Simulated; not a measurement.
**Lattice dynamics of MgB2 (P6/mmm)**

Wanted: phonon frequencies of MgB2 (P6/mmm) and what follows from them.

Program: an electronic-structure code. Level of theory: DFT PBEsol, scalar-relativistic, plane waves, PAW. Results are calculated unless marked as measured.

**What experiment says.**

“Electronic structure of single-crystalline MgxAl1-xB2 probed by x-ray diffraction multipole refinements and polarization-dependent x-ray absorption spectroscopy” (2012, arxiv:1208.1684) reports for MgB2, hexagonal AlB2-type, by single-crystal x-ray diffraction (crystal grown from 11B powder in Mg flux, 300 K): lattice constant a 3.085 ± 0.001 Å; lattice constant c 3.522 ± 0.001 Å.

For MgB2, hexagonal AlB2-type (undoped polycrystal, direct reaction of elements, 1-2 micron grains), “Effect of Al doping on the optical phonon spectrum in Mg(1-x)Al(x)B(2)” (2001, arxiv:cond-mat/0106356) gives, by micro-Raman, 632.8 nm: Raman mode (E2g in-plane boron stretching (nu2), damped harmonic oscillator fit) 605 ± 10 cm⁻¹ [Peak frequency from a damped harmonic oscillator fit after modelling a large background …].

This is a report of a sequence of runs, with most program output left out.

## 1. The structure

It takes space group P6/mmm (No. 191, hexagonal). Conventional cell: a = 3.085 Å, b = 3.085 Å, c = 3.523 Å, α = 90.00°, β = 90.00°, γ = 120.00°. Nearest to Mg lie 12 B at 2.51 Å. Nearest to B lie 3 B at 1.78 Å and 6 Mg at 2.51 Å. Farther neighbours are not listed.

Coordinates:

```cif
data_structure
_symmetry_space_group_name_H-M 'P6/mmm'
_symmetry_Int_Tables_number 191
_cell_length_a 3.0850
_cell_length_b 3.0850
_cell_length_c 3.5230
_cell_angle_alpha 90.000
_cell_angle_beta 90.000
_cell_angle_gamma 120.000
_cell_volume 29.04
loop_
_atom_site_label
_atom_site_type_symbol
_atom_site_symmetry_multiplicity
_atom_site_Wyckoff_symbol
_atom_site_fract_x
_atom_site_fract_y
_atom_site_fract_z
_atom_site_occupancy
Mg1 Mg 1 a 0.00000 0.00000 0.00000 1
B1 B 2 d 0.33333 0.66667 0.50000 1
```

## 2. Bringing the structure to rest

Harmonic phonons are second derivatives at a point where the forces vanish, and they are wanted at zero stress, so atoms and cell are relaxed first.

Input file input.yaml:

```yaml
crystal:
  lattice:
    - [3.085, 0.0, 0.0]
    - [-1.5425, 2.6716883707, 0.0]
    - [0.0, 0.0, 3.523]
  atoms:
    - { symbol: Mg, position: [0.0, 0.0, 0.0] }
    - { symbol: B, position: [0.3333333333, 0.6666666667, 0.5] }
    - { symbol: B, position: [0.6666666667, 0.3333333333, 0.5] }
kpoints:
  mp_grid: { grid: [15, 15, 12] }
hamiltonian:
  xc: pbesol
scf:
  occupations: { method: gaussian, width: 0.1 }
output:
  forces: true
  stress: true
  eigenvalues: true
  write_density: true
  write_potential: true
  elf: true
  volumetric_format: npy
relax:
  adjacent_minimum: "off"
  f_tol: 0.005
  max_steps: 80
  cell: { stress_tol: 0.05 }
```

Started as:

```
$ dft run input.yaml --threads 4 --pin off --max-ram 7168MiB --backend cpu --events-out ev --progress --plain --runs-dir out
```

The job ended after 3.8 s (4 threads of Arm Neoverse V2, shared host; peak memory 0.36 GiB; 14 s of CPU time).

The steps of the relaxation:

```tsv
step	energy less that of the first step (eV)	largest force component (eV/Å)	pressure (GPa)	volume (Å³)
1	0.0000	0.0000	-3.15	29.04
2	-0.0058	0.0000	-1.07	28.65
3	-0.0067	0.0000	0.03	28.45
4*	-0.0061	0.0000	0.01	28.45
```

Relaxation steps marked * repeat the geometry before them on a plane-wave basis chosen anew for their cell, so energy and pressure can jump there.

Forces are held to the 24 operations that the run works with; a distortion that breaks them can't arise in this run.

```tsv
conventional cell, symmetrised	before	after	change
a (Å)	3.085	3.062	-0.8 %
b (Å)	3.085	3.062	-0.8 %
c (Å)	3.523	3.504	-0.5 %
volume (Å³/atom)	9.68	9.48	-2.0 %
```

Final coordinates:

```xyz
3
Lattice="3.0617 0.0000 0.0000 -1.5308 2.6515 0.0000 0.0000 0.0000 3.5045" Properties=species:S:1:pos:R:3 pbc="T T T"
Mg    0.0000    0.0000    0.0000
B     0.0000    1.7677    1.7522
B     1.5308    0.8838    1.7522
```

Numbers from this step:

```yaml
pressure: 0.007233 GPa
volume_per_atom: 9.483 Å³
gap_on_the_k_mesh: 0 eV
```

Valence density in the ab plane at fractional z = 0.500, with atoms of B within 0.2 Å of it. It is the smooth field of the valence electrons, not physical close to the nuclei.

Values in e/Å³, 16 rows by 16 columns:
```
0.12 0.14 0.19 0.28 0.40 0.56 0.73 0.84 0.84 0.73 0.56 0.40 0.28 0.19 0.14 0.12
0.16 0.19 0.26 0.37 0.52 0.69 0.83 0.89 0.83 0.69 0.52 0.37 0.26 0.19 0.16 0.14
0.22 0.28 0.37 0.50 0.66 0.76 0.78 0.78 0.76 0.66 0.50 0.37 0.28 0.22 0.19 0.19
0.32 0.40 0.52 0.66 0.71 0.59 0.50 0.59 0.71 0.66 0.52 0.40 0.32 0.28 0.26 0.28
0.46 0.56 0.69 0.76 0.59 0.30 0.30 0.59 0.76 0.69 0.56 0.46 0.40 0.37 0.37 0.40
0.63 0.73 0.83 0.78 0.50 0.30 0.50 0.78 0.83 0.73 0.63 0.56 0.52 0.50 0.52 0.56
0.77 0.84 0.89 0.78 0.59 0.59 0.78 0.89 0.84 0.77 0.73 0.69 0.66 0.66 0.69 0.73
0.83 0.84 0.83 0.76 0.71 0.76 0.83 0.84 0.83 0.84 0.83 0.76 0.71 0.76 0.83 0.84
0.77 0.73 0.69 0.66 0.66 0.69 0.73 0.77 0.84 0.89 0.78 0.59 0.59 0.78 0.89 0.84
0.63 0.56 0.52 0.50 0.52 0.56 0.63 0.73 0.83 0.78 0.50 0.30 0.50 0.78 0.83 0.73
0.46 0.40 0.37 0.37 0.40 0.46 0.56 0.69 0.76 0.59 0.30 0.30 0.59 0.76 0.69 0.56
0.32 0.28 0.26 0.28 0.32 0.40 0.52 0.66 0.71 0.59 0.50 0.59 0.71 0.66 0.52 0.40
0.22 0.19 0.19 0.22 0.28 0.37 0.50 0.66 0.76 0.78 0.78 0.76 0.66 0.50 0.37 0.28
0.16 0.14 0.16 0.19 0.26 0.37 0.52 0.69 0.83 0.89 0.83 0.69 0.52 0.37 0.26 0.19
0.12 0.12 0.14 0.19 0.28 0.40 0.56 0.73 0.84 0.84 0.73 0.56 0.40 0.28 0.19 0.14
0.11 0.12 0.16 0.22 0.32 0.46 0.63 0.77 0.83 0.77 0.63 0.46 0.32 0.22 0.16 0.12
```
Columns run along a (3.1 Å), rows up along b (3.1 Å). Atoms in or near the plane, at fractional coordinates: B at (0.33, 0.67), B at (0.67, 0.33).

ELF in the ab plane at fractional z = 0.500, with atoms of B within 0.2 Å of it. It is the smooth field of the valence electrons, not physical close to the nuclei.

Ten even steps from '0' (0.00) to '9' (0.91):
```
0124689999864210
1245778887754211
3456543345654322
5675300035765444
7874000047876556
9983000389987678
9983003899975579
9984348999843489
9975579998300389
9876789983000389
7655678740000478
5444567530003576
3223456543345654
1112457788877542
0012468999986421
0013579999975310
```
Columns run along a (3.1 Å), rows up along b (3.1 Å). Atoms in or near the plane, at fractional coordinates: B at (0.33, 0.67), B at (0.67, 0.33).

Electrostatic potential energy in the ab plane at fractional z = 0.500, with atoms of B within 0.2 Å of it. With pseudopotentials it is smooth inside the atoms' cores, unlike the true potential.

Values in eV, 16 rows by 16 columns:
```
 12  12  11  10   8   6   2  -2  -2   2   6   8  10  11  12  12
 12  11  10   8   4  -5 -15 -19 -15  -5   4   8  10  11  12  12
 11  10   8   3 -11 -28 -38 -38 -28 -11   3   8  10  11  11  11
 10   8   4 -11 -33 -48 -52 -48 -33 -11   4   8  10  10  10  10
  8   6  -5 -28 -48 -52 -52 -48 -28  -5   6   8   8   8   8   8
  6   2 -15 -38 -52 -52 -52 -38 -15   2   6   6   4   3   4   6
  4  -2 -19 -38 -48 -48 -38 -19  -2   4   2  -5 -11 -11  -5   2
  3  -2 -15 -28 -33 -28 -15  -2   3  -2 -15 -28 -33 -28 -15  -2
  4   2  -5 -11 -11  -5   2   4  -2 -19 -38 -48 -48 -38 -19  -2
  6   6   4   3   4   6   6   2 -15 -38 -52 -52 -52 -38 -15   2
  8   8   8   8   8   8   6  -5 -28 -48 -52 -52 -48 -28  -5   6
 10  10  10  10  10   8   4 -11 -33 -48 -52 -48 -33 -11   4   8
 11  11  11  11  10   8   3 -11 -28 -38 -38 -28 -11   3   8  10
 12  12  12  11  10   8   4  -5 -15 -19 -15  -5   4   8  10  11
 12  12  12  11  10   8   6   2  -2  -2   2   6   8  10  11  12
 12  12  12  11  10   8   6   4   3   4   6   8  10  11  12  12
```
Columns run along a (3.1 Å; values clipped at the 3rd and 97th percentile), rows up along b (3.1 Å). Atoms in or near the plane, at fractional coordinates: B at (0.33, 0.67), B at (0.67, 0.33).

In this step the volume went from 9.68 to 9.48 Å³/atom.

## 3. Tight relaxation

Phonons need a cell at rest on their own settings, so the relaxation is repeated with tight tolerances on forces and stress on the k mesh and occupations of the first response run.

Input file input.yaml:

```yaml
crystal:
  lattice:
    - [3.0616910665, 0.0, 0.0]
    - [-1.5308455332, 2.6515022421, 0.0]
    - [0.0, 0.0, 3.5044561835]
  atoms:
    - { symbol: Mg, position: [0.0, 0.0, 0.0] }
    - { symbol: B, position: [0.3333333333, 0.6666666667, 0.5] }
    - { symbol: B, position: [0.6666666667, 0.3333333333, 0.5] }
kpoints:
  mp_grid: { grid: [15, 15, 12] }
hamiltonian:
  xc: pbesol
scf:
  occupations: { method: methfessel_paxton, width: 0.15 }
output:
  forces: true
  stress: true
  eigenvalues: true
relax:
  adjacent_minimum: "off"
  f_tol: 0.001
  max_steps: 60
  cell: { stress_tol: 0.01 }
```

Wall time 2.5 s (4 threads); peak memory 0.36 GiB.

Little changed from the start: no atom moved by 0.005 Å and no cell edge by 0.1 %.

This step gave:

```
pressure        : -2.82e-4 GPa
volume per atom : 9.484 Å³
```

The forces vanish by symmetry and the pressure is 0.000 GPa, within the tolerances set. The cell now holds 9.48 Å³/atom.

## 4. Modes at Γ

The zone centre comes first: it holds the modes that light can see, as far as symmetry allows. No field response is asked, since the mesh shows no gap.

input.yaml, the sections that differ from step 3:

```yaml
crystal:
  lattice:
    - [3.0616305663, 0.0, 0.0]
    - [-1.5308152831, 2.6514498474, 0.0]
    - [0.0, 0.0, 3.5047392193]
  atoms:
    - { symbol: Mg, position: [0.0, 0.0, 0.0] }
    - { symbol: B, position: [0.3333333333, 0.6666666667, 0.5] }
    - { symbol: B, position: [0.6666666667, 0.3333333333, 0.5] }
output:
  eigenvalues: true
phonons:
  method: dfpt
# kpoints, hamiltonian, scf: as in step 3
# relax: removed
```

The job ended after 11 s (4 threads; peak memory 0.7 GiB; 42 s of CPU time).

This step gave:

```
sum-rule residual before enforcement                    : 5.50e-5 eV/Å²
point group                                             : 6/mmm
highest optical mode at the zone centre (no LO-TO term) : 691.6 cm⁻¹
lowest optical zone-centre mode                         : 338.7 cm⁻¹
```

Patterns of degenerate modes are one choice out of their space. Modes at Γ, with each element's share of the kinetic energy:

```tsv
mode	frequency (cm⁻¹)	symmetry	Mg %	B %
1	0.0	acoustic	53	47
2	0.0	acoustic	53	47
3	0.0	acoustic	53	47
4	338.7	E1u	47	53
5	338.7	E1u	47	53
6	407.9	A2u	47	53
7	594.7	E2g	0	100
8	594.7	E2g	0	100
9	691.6	B1g	0	100
```

Displacements in mode 4 (338.7 cm⁻¹), the largest set to 1:
```
Mg1  0.00  0.89  0.00
B2   0.00 -1.00  0.00
B3   0.00 -1.00  0.00
```

Displacements in mode 9 (691.6 cm⁻¹), the largest set to 1:
```
Mg1  0.00  0.00  0.00
B2   0.00  0.00 -1.00
B3   0.00  0.00  1.00
```

Before it was imposed, the acoustic sum rule was missed by 5.5e-5 eV/Å². Small misses are needed for a sound result but don't prove that mesh and cutoff are converged. The lowest optical mode is real, 339 cm⁻¹.

## 5. Response at finite wavevector

Stability and thermal properties need the whole zone. Linear response on a 3×3×2 q mesh gives force constants as far as a supercell of that size would.

Edit input.yaml of step 4 so:

```diff
@@ -19 +19,9 @@
   method: dfpt
+  qmesh: [3, 3, 2]
+  temperatures: { t_max: 1000, t_step: 50 }
+  qpath:
+    path:
+      - [[0.0, 0.0, 0.0], [0.5, 0.0, 0.0], [0.33333333, 0.33333333, 0.0], [0.0, 0.0, 0.0], [0.0, 0.0, 0.5], [0.5, 0.0, 0.5], [0.33333333, 0.33333333, 0.5], [0.0, 0.0, 0.5]]
+      - [[0.5, 0.0, 0.5], [0.5, 0.0, 0.0]]
+      - [[0.33333333, 0.33333333, 0.5], [0.33333333, 0.33333333, 0.0]]
+    npoints: 10
```

Elapsed: 90 s, on 4 threads; peak memory 0.97 GiB.

Numbers from this step:

```
sum-rule residual before enforcement                    : 2.03e-4 eV/Å²
lowest frequency on the path                            : 0 cm⁻¹
highest frequency on the path or at a solved wavevector : 816.9 cm⁻¹
mean frequency                                          : 482.1 cm⁻¹
Debye temperature (second moment)                       : 968 K
logarithmic mean frequency                              : 437.9 cm⁻¹
lowest mode on the q mesh (acoustic modes at Γ apart)   : 221.4 cm⁻¹
zero-point energy per atom                              : 89.66 meV
heat capacity at 300 K                                  : 16.22 J/(mol atoms K)
vibrational entropy at 300 K                            : 11.73 J/(mol atoms K)
```

Frequencies (cm⁻¹) solved at each irreducible wavevector; negative means imaginary. Frequencies by wavevector, by row:

```tsv
q in reciprocal lattice units	star	mode 1	mode 2	mode 3	mode 4	mode 5	mode 6	mode 7	mode 8	mode 9
0 0 0	1	0	0	0	338.7	338.7	407.9	594.7	594.7	691.6
0 0 -0.5	1	229.9	229.9	237.9	237.9	310.2	388.5	596.8	596.8	638
0 0.3333 0	6	221.4	236.5	313.5	378.6	433.7	607	623.6	742.3	782.6
0 0.3333 -0.5	6	255.4	278.5	283.8	425.4	434.7	604.5	616.7	744.7	811
0.3333 0.3333 0	2	273	298.9	298.9	429.7	429.7	647.3	710.5	710.5	774.4
0.3333 0.3333 -0.5	2	277.6	303.7	303.7	491.5	491.5	651	713.3	713.3	758.7
```

Interpolated from a 3×3×2 q mesh, rough between the solved points. Phonon branches along the path, in cm⁻¹:

```tsv
point	branch 1	branch 2	branch 3	branch 4	branch 5	branch 6	branch 7	branch 8	branch 9
Γ	0	0	0	339	339	408	595	595	692
halfway	172	204	281	383	390	506	665	709	742
M	257	267	337	421	489	529	740	761	775
halfway	270	270	324	406	500	552	728	753	770
K	273	299	299	430	430	647	710	710	774
halfway	192	225	295	375	433	534	647	731	760
Γ	0	0	0	339	339	408	595	595	692
halfway	124	124	206	311	311	405	596	596	665
A	230	230	238	238	310	388	597	597	638
halfway	248	256	284	364	413	511	629	716	768
L	263	282	312	489	494	538	752	767	787
halfway	279	280	311	480	526	552	742	760	761
H	278	304	304	492	492	651	713	713	759
halfway	257	262	283	416	419	540	619	738	786
A	230	230	238	238	310	388	597	597	638
jump to L	263	282	312	489	494	538	752	767	787
halfway	260	274	321	459	492	534	754	756	781
M	257	267	337	421	489	529	740	761	775
jump to H	278	304	304	492	492	651	713	713	759
halfway	276	301	301	462	462	649	712	712	766
K	273	299	299	430	430	647	710	710	774
```

Tetrahedra on a 24×24×18 mesh, mean over bins of 10 cm-1. Interpolated from a 3×3×2 q mesh, rough between the solved points. The phonon density of states by wavenumber; read off at these points:

```tsv
wavenumber (cm⁻¹)	phonon density of states (1/cm⁻¹/cell)
5	0
25	3.0e-5
45	1.5e-4
75	4.6e-4
95	7.9e-4
115	0.00122
135	0.00181
155	0.00259
185	0.00441
205	0.00648
225	0.0107
245	0.0192
265	0.0387
275	0.0443
285	0.0271
305	0.0274
315	0.0227
335	0.0052
355	0.00427
375	0.0105
395	0.0160
405	0.0197
425	0.0131
445	0.0112
465	0.0106
485	0.00935
505	0.00911
535	0.0115
555	0.00967
575	0.00919
595	0.0102
615	0.0109
635	0.0144
665	0.0109
685	0.0111
705	0.0113
725	0.0131
745	0.0163
755	0.0360
775	0.0175
795	0.0149
815	0.00262
```

Phonopy on the run's constants, 21x21x17 mesh, Gaussian sigma 6.2 cm-1. Interpolated from a 3×3×2 q mesh, rough between the solved points. Partial phonon density of states against wavenumber; read off at these points; values in 1/cm⁻¹/cell:

```tsv
wavenumber (cm⁻¹)	B	Mg
0.0	1.0e-5	1.0e-5
20.0	5.4e-6	5.4e-6
40.0	4.4e-5	5.7e-5
60.0	1.2e-4	1.4e-4
80.0	2.8e-4	3.5e-4
100.0	4.1e-4	5.2e-4
120.0	6.9e-4	9.4e-4
140.0	7.5e-4	0.00113
160.0	0.00106	0.00182
180.0	0.00136	0.00277
200.0	0.00167	0.00424
220.0	0.00193	0.00743
240.0	0.00205	0.0149
260.0	0.00214	0.0322
272.0	0.00207	0.0385
280.0	0.00190	0.0342
300.0	0.00208	0.0203
320.0	0.00247	0.0134
340.0	0.00301	0.00209
360.0	0.00343	9.9e-4
380.0	0.0118	0.00339
400.0	0.0142	0.00341
420.0	0.0135	0.00211
440.0	0.00859	0.00109
450.9	0.0118	0.001
460.0	0.0104	8.1e-4
480.0	0.00867	3.4e-4
500.0	0.0107	2.3e-4
520.0	0.00879	1.0e-4
532.2	0.0128	1.4e-4
540.0	0.0107	1.1e-4
560.0	0.0104	9.7e-5
580.0	0.00848	6.6e-5
600.0	0.00933	3.5e-5
620.0	0.0114	5.4e-5
640.0	0.0141	5.0e-5
660.0	0.0116	4.6e-5
680.0	0.0104	4.2e-5
700.0	0.0102	6.0e-5
720.0	0.0120	6.0e-5
740.0	0.0153	6.3e-5
760.0	0.0353	2.2e-4
780.0	0.0172	6.3e-5
800.0	0.0123	3.6e-5
820.0	0.00154	9.3e-6
840.0	0	0
```

Harmonic thermodynamic functions per atom, from the density of states. Interpolated from a 3×3×2 q mesh, rough between the solved points. Thermodynamic functions, by row:

```tsv
T (K)	F_vib (meV/atom)	S (J/mol-atom/K)	C_V (J/mol-atom/K)
0	89.66	0	0
50	89.64	0.117	0.445
100	89.35	1.268	3.612
200	85.65	6.168	11.12
300	76.36	11.73	16.22
400	61.5	16.84	19.2
500	41.67	21.34	20.96
600	17.48	25.26	22.04
700	-10.53	28.71	22.75
800	-41.91	31.79	23.23
900	-76.31	34.54	23.57
1000	-113.4	37.04	23.82
```

Harmonic mean-square displacement, third of the trace. Interpolated from a 3×3×2 q mesh, rough between the solved points. Mean square displacements, by row:

```tsv
T (K)	Mg1 U_eq (Å²)	B2 U_eq (Å²)	B3 U_eq (Å²)
0	0.00262	0.00303	0.00303
100	0.00285	0.00316	0.00316
300	0.00507	0.00428	0.00428
600	0.00933	0.00695	0.00695
```

Symmetry leaves 6 wavevectors to solve. The lowest mode among them, the acoustic zeros apart, lies at q = (0, 0.333, 0) and is real, 221 cm⁻¹.

## 6. Summary of results

```json
{"space group after relaxation (within 0.01 Å)": "P6/mmm", "volume per atom": "9.48 Å³", "electronic character": "no gap on this mesh", "highest optical mode at the zone centre (no LO-TO term)": "692 cm⁻¹", "lowest optical zone-centre mode": "339 cm⁻¹", "lowest mode on the q mesh (acoustic modes at Γ apart)": "221 cm⁻¹", "highest frequency on the path or at a solved wavevector": "817 cm⁻¹", "zero-point energy per atom": "89.7 meV", "heat capacity at 300 K": "16.2 J/(mol atoms K)", "vibrational entropy at 300 K": "11.7 J/(mol atoms K)", "Debye temperature (second moment)": "968 K", "imaginary modes on the 3×3×2 q mesh": "none"}
```

In words: The structure is a minimum as far as tested: no mode is imaginary at the 6 irreducible wavevectors of the 3×3×2 mesh, and the softest away from the acoustic zeros lies at 221 cm⁻¹. The optical modes at Γ span 339 to 692 cm⁻¹. The highest mode in this list at Γ, 691.6 cm⁻¹, is mostly motion of B (100 % of the kinetic energy). The q mesh stands for a supercell only 7.0 Å across, so branches between the solved wavevectors are rough. With no gap, or one that is small against the smearing, the frequencies hang on the k mesh and the smearing, most of all near Kohn anomalies. A phonon run warned that its eigensolver left some bands unconverged in a pass. These are harmonic frequencies at zero temperature: anharmonic shifts, linewidths and thermal expansion are left out.

Calculation against experiment:

```
                               quantity  measured     PBEsol, PAW
                 lattice constant a (Å)     3.085  3.062 (-0.8 %)
                 lattice constant c (Å)     3.522  3.505 (-0.5 %)
Raman mode, E2g in-plane boron … (cm⁻¹)       605    595 (-1.7 %)
```

Measured values from arxiv:1208.1684 (2012) and arxiv:cond-mat/0106356 (2001).

**Verdict.** The lattice constant a is off by -0.8 %: fair agreement. The lattice constant c is off by -0.5 %: good agreement. The Raman mode is off by -1.7 %: good agreement. The grades are ours: good and fair within 0.7 and 1.5 % for the lattice constant a, 0.8 and 2 % for the lattice constant c and 3 and 7 % for the Raman mode. For lattice constants and Raman mode the calculation has a static lattice, without zero-point motion or thermal expansion (measured at up to 300 K). Limits of convergence are named above.

[Logs are printed without paths, hosts, clocks, repeated set-up lines and the standing remarks that a program may print on its own settings, such as how far it seeks lower states.]

[Hosts, paths, dates, database ids (printed as entryN), source tags and the programs' standing remarks are cut or masked in the printed files.]
